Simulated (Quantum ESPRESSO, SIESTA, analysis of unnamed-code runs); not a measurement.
## CaF2 (Fm-3m):Y_Ca, a ladder of methods on one cell (SIESTA)

Question: at which Fermi levels does Y_Ca in CaF2 (Fm-3m) change its charge, and how much of the answer depends on the k-points? The model is a cell of 81 host atoms with 1 Ca taken out and 1 Y put in.

Calculated with SIESTA 5.4.2; SIESTA numerical-orbital DFT, PBEsol, DZP basis, PseudoDojo 0.4.1 potentials converted to PSML; charged supercells in a uniform background, point-charge correction with alignment at far sites.

## 1. The starting structure

The cell holds 81 atoms: 26 Ca, 54 F and 1 Y. Its edges and angles: a = 11.690 Å, b = 11.690 Å, c = 11.690 Å, α = 60.0°, β = 60.0°, γ = 60.0°. It derives from CaF2 (space group Fm-3m). Nearest the centre at fractional (0.333, 0.667, 0.667): Y52 at 0.00 Å, F23 at 2.39 Å, F51 at 2.39 Å, F17 at 2.39 Å, F27 at 2.39 Å, F41 at 2.39 Å, F45 at 2.39 Å, F14 at 2.39 Å.

Coordinates:

```xyz
81
Lattice="0.0005 8.2661 8.2661 8.2661 0.0005 8.2661 8.2661 8.2661 0.0005" Properties=species:S:1:pos:R:3 pbc="T T T"
Ca    0.0000    0.0000    0.0000
F     4.1332    4.1332    4.1332
F     1.3777    1.3777    1.3777
Ca    2.7554    2.7554    0.0002
F     6.8886    6.8886    4.1333
F     4.1331    4.1331    1.3779
Ca    5.5108    5.5108    0.0003
F     9.6439    9.6439    4.1335
F     6.8885    6.8885    1.3780
Ca    2.7554    0.0002    2.7554
F     6.8886    4.1333    6.8886
F     4.1331    1.3779    4.1331
Ca    5.5108    2.7555    2.7555
F     9.6439    6.8887    6.8887
F     6.8885    4.1333    4.1333
Ca    8.2661    5.5109    2.7557
F    12.3993    9.6441    6.8889
F     9.6439    6.8886    4.1334
Ca    5.5108    0.0003    5.5108
F     9.6439    4.1335    9.6439
F     6.8885    1.3780    6.8885
Ca    8.2661    2.7557    5.5109
F    12.3993    6.8889    9.6441
F     9.6439    4.1334    6.8886
Ca   11.0215    5.5111    5.5111
F    15.1547    9.6443    9.6443
F    12.3992    6.8888    6.8888
Ca    0.0002    2.7554    2.7554
F     4.1333    6.8886    6.8886
F     1.3779    4.1331    4.1331
Ca    2.7555    5.5108    2.7555
F     6.8887    9.6439    6.8887
F     4.1333    6.8885    4.1333
Ca    5.5109    8.2661    2.7557
F     9.6441   12.3993    6.8889
F     6.8886    9.6439    4.1334
Ca    2.7555    2.7555    5.5108
F     6.8887    6.8887    9.6439
F     4.1333    4.1333    6.8885
Ca    5.5109    5.5109    5.5109
F     9.6441    9.6441    9.6441
F     6.8886    6.8886    6.8886
Ca    8.2663    8.2663    5.5111
F    12.3995   12.3995    9.6443
F     9.6440    9.6440    6.8888
Ca    5.5109    2.7557    8.2661
F     9.6441    6.8889   12.3993
F     6.8886    4.1334    9.6439
Ca    8.2663    5.5111    8.2663
F    12.3995    9.6443   12.3995
F     9.6440    6.8888    9.6440
Y    11.0217    8.2664    8.2664
F    15.1549   12.3996   12.3996
F    12.3994    9.6442    9.6442
Ca    0.0003    5.5108    5.5108
F     4.1335    9.6439    9.6439
F     1.3780    6.8885    6.8885
Ca    2.7557    8.2661    5.5109
F     6.8889   12.3993    9.6441
F     4.1334    9.6439    6.8886
Ca    5.5111   11.0215    5.5111
F     9.6443   15.1547    9.6443
F     6.8888   12.3992    6.8888
Ca    2.7557    5.5109    8.2661
F     6.8889    9.6441   12.3993
F     4.1334    6.8886    9.6439
Ca    5.5111    8.2663    8.2663
F     9.6443   12.3995   12.3995
F     6.8888    9.6440    9.6440
Ca    8.2664   11.0217    8.2664
F    12.3996   15.1549   12.3996
F     9.6442   12.3994    9.6442
Ca    5.5111    5.5111   11.0215
F     9.6443    9.6443   15.1547
F     6.8888    6.8888   12.3992
Ca    8.2664    8.2664   11.0217
F    12.3996   12.3996   15.1549
F     9.6442    9.6442   12.3994
Ca   11.0218   11.0218   11.0218
F    15.1550   15.1550   15.1550
F    12.3995   12.3995   12.3995
```

Known beforehand: the electronic dielectric constant, 2.32, and the static one, 8.09, from a response run on this crystal (DFPT, PBEsol, Quantum ESPRESSO) at that run's own cell.

The cell's shortest repeat is 11.7 Å.

The primitive cell was relaxed at this level beforehand, to 41.83 Å³.

The defect-free supercell was relaxed beforehand, from displaced atoms: they ended at most 0.01 Å from the sites they started about, so the symmetric structure holds.

## 2. Band edges

Levels are counted from the valence top, which comes from the unit cell, dense mesh; the energy of the host comes from the defect-free supercell at the defects' own k-points, so that the host's part of the sampling error cancels.

Input file host.fdf:

```
SystemName                      CaF2
SystemLabel                     host
NumberOfSpecies                 2
NumberOfAtoms                   3
%block ChemicalSpeciesLabel
  1   20 Ca
  2    9 F
%endblock ChemicalSpeciesLabel
LatticeConstant                 1.0 Ang
%block LatticeVectors
     0.000158000     2.755377000     2.755377000
     2.755377000     0.000158000     2.755377000
     2.755377000     2.755377000     0.000158000
%endblock LatticeVectors
AtomicCoordinatesFormat         Fractional
%block AtomicCoordinatesAndAtomicSpecies
     0.000000000     0.000000000     0.000000000  1
     0.750001270     0.750001270     0.750001270  2
     0.249998730     0.249998730     0.249998730  2
%endblock AtomicCoordinatesAndAtomicSpecies
%block kgrid.MonkhorstPack
   10   0   0  0.00
    0  10   0  0.00
    0   0  10  0.00
%endblock kgrid.MonkhorstPack
XC.Functional                   GGA
XC.Authors                      PBEsol
PAO.BasisSize                   DZP
PAO.EnergyShift                 0.005 Ry
Mesh.Cutoff                     300 Ry
OccupationFunction              FD
ElectronicTemperature           0.01 eV
MaxSCFIterations                150
SCF.MustConverge                true
SCF.Mixer.Method                Pulay
SCF.Mixer.Weight                0.2
SCF.Mixer.History               10
SCF.DM.Tolerance                1.0e-4
SCF.H.Tolerance                 1.0e-3 eV
WriteForces                     true
Charge.Mulliken                 end
```

The run is started by

```sh
OMP_NUM_THREADS=1 siesta host.fdf > host.out
```

Log:

```text
Version         : 5.4.2

                           ***********************
                           *  WELCOME TO SIESTA  *
                           ***********************

[...]
reinit: Reading from file host.fdf

reinit: -----------------------------------------------------------------------
reinit: System Name: CaF2
reinit: -----------------------------------------------------------------------
reinit: System Label: host
reinit: -----------------------------------------------------------------------

initatom: Reading input for the pseudopotentials and atomic orbitals ----------
Species number:   1 Atomic number:   20 Label: Ca
Species number:   2 Atomic number:    9 Label: F

[... pseudopotential checks and orbital generation ...]

prinput: Basis input

PAO.BasisType split

%block ChemicalSpeciesLabel
    1   20 Ca                      # Species index, atomic number, species label
    2    9 F                       # Species index, atomic number, species label
%endblock ChemicalSpeciesLabel

%block PAO.Basis                 # Define Basis set
# WARNING: This information might be incomplete!
[...]
(Free)E + p*V (eV/cell)    -2393.3425
Target enthalpy (eV/cell)    -2393.3385
[...]
siesta: Final energy (eV):
siesta:  Band Struct. =    -510.388188
siesta:       Kinetic =    1243.194237
siesta:       Hartree =     615.950871
siesta:         Exch. =    -461.727381
siesta:         Corr. =     -33.750327
siesta:   Exch.-corr. =    -495.477708
siesta:  Ion-electron =   -2459.297160
siesta:       Ion-ion =   -1297.708697
siesta:         Total =   -2393.338457
siesta:         Fermi =      -6.660016
[...]
siesta: Stress tensor (static) (eV/Ang**3):
siesta:     0.000095   -0.000019   -0.000019
siesta:    -0.000019    0.000095   -0.000019
siesta:    -0.000019   -0.000019    0.000095
[...]
siesta: Cell volume =         41.834610 Ang**3
[...]
siesta: Pressure (static):
siesta:                Solid            Molecule  Units
siesta:          -0.00000104         -0.00000112  Ry/Bohr**3
siesta:          -0.00009549         -0.00010248  eV/Ang**3
siesta:          -0.15299696         -0.16419789  kBar
[...]
mulliken: Qtot =       24.000

Mulliken Atomic Populations:
Atom #   charge [q] valence [e]  Species
     1     1.298671    8.701329  Ca
     2    -0.649335    7.649335  F
     3    -0.649335    7.649335  F
 Total     0.000000

Job completed
```

Elapsed: 15 s, on 1 MPI rank of Arm Neoverse V1, shared host; peak memory 0.19 GiB.

The gap at this level is 6.52 eV.

Test of the sampling: at one point at (¼, ¼, ¼) the host's energy lies 1 meV an atom below its value on the primitive cell's dense mesh, close enough for the relaxations.

(Continued in part 2 of 3.)

[Logs are printed without paths, hosts, clocks, repeated set-up lines and the standing remarks that a program may print on its own settings, such as how far it seeks lower states.]

[Hosts, paths, dates, database ids (printed as entryN), source tags and the programs' standing remarks are cut or masked in the printed files.]

[For some hosts the program warned that the k-mesh of the response run may be too coarse for force constants and the static dielectric constant; such warnings are not shown here.]

[Charge tables in the logs are Mulliken or Hirshfeld populations, whose sizes and signs can differ; where basis functions stand at a vacancy, SIESTA counts their charge against the missing atom's valence.]

[In relaxation paths of CP2K, step 0 can be the structure after the first move, since the trajectory file begins there, and the last row can be the final structure solved once more.]

[This study's Quantum ESPRESSO runs used version 7.5.]
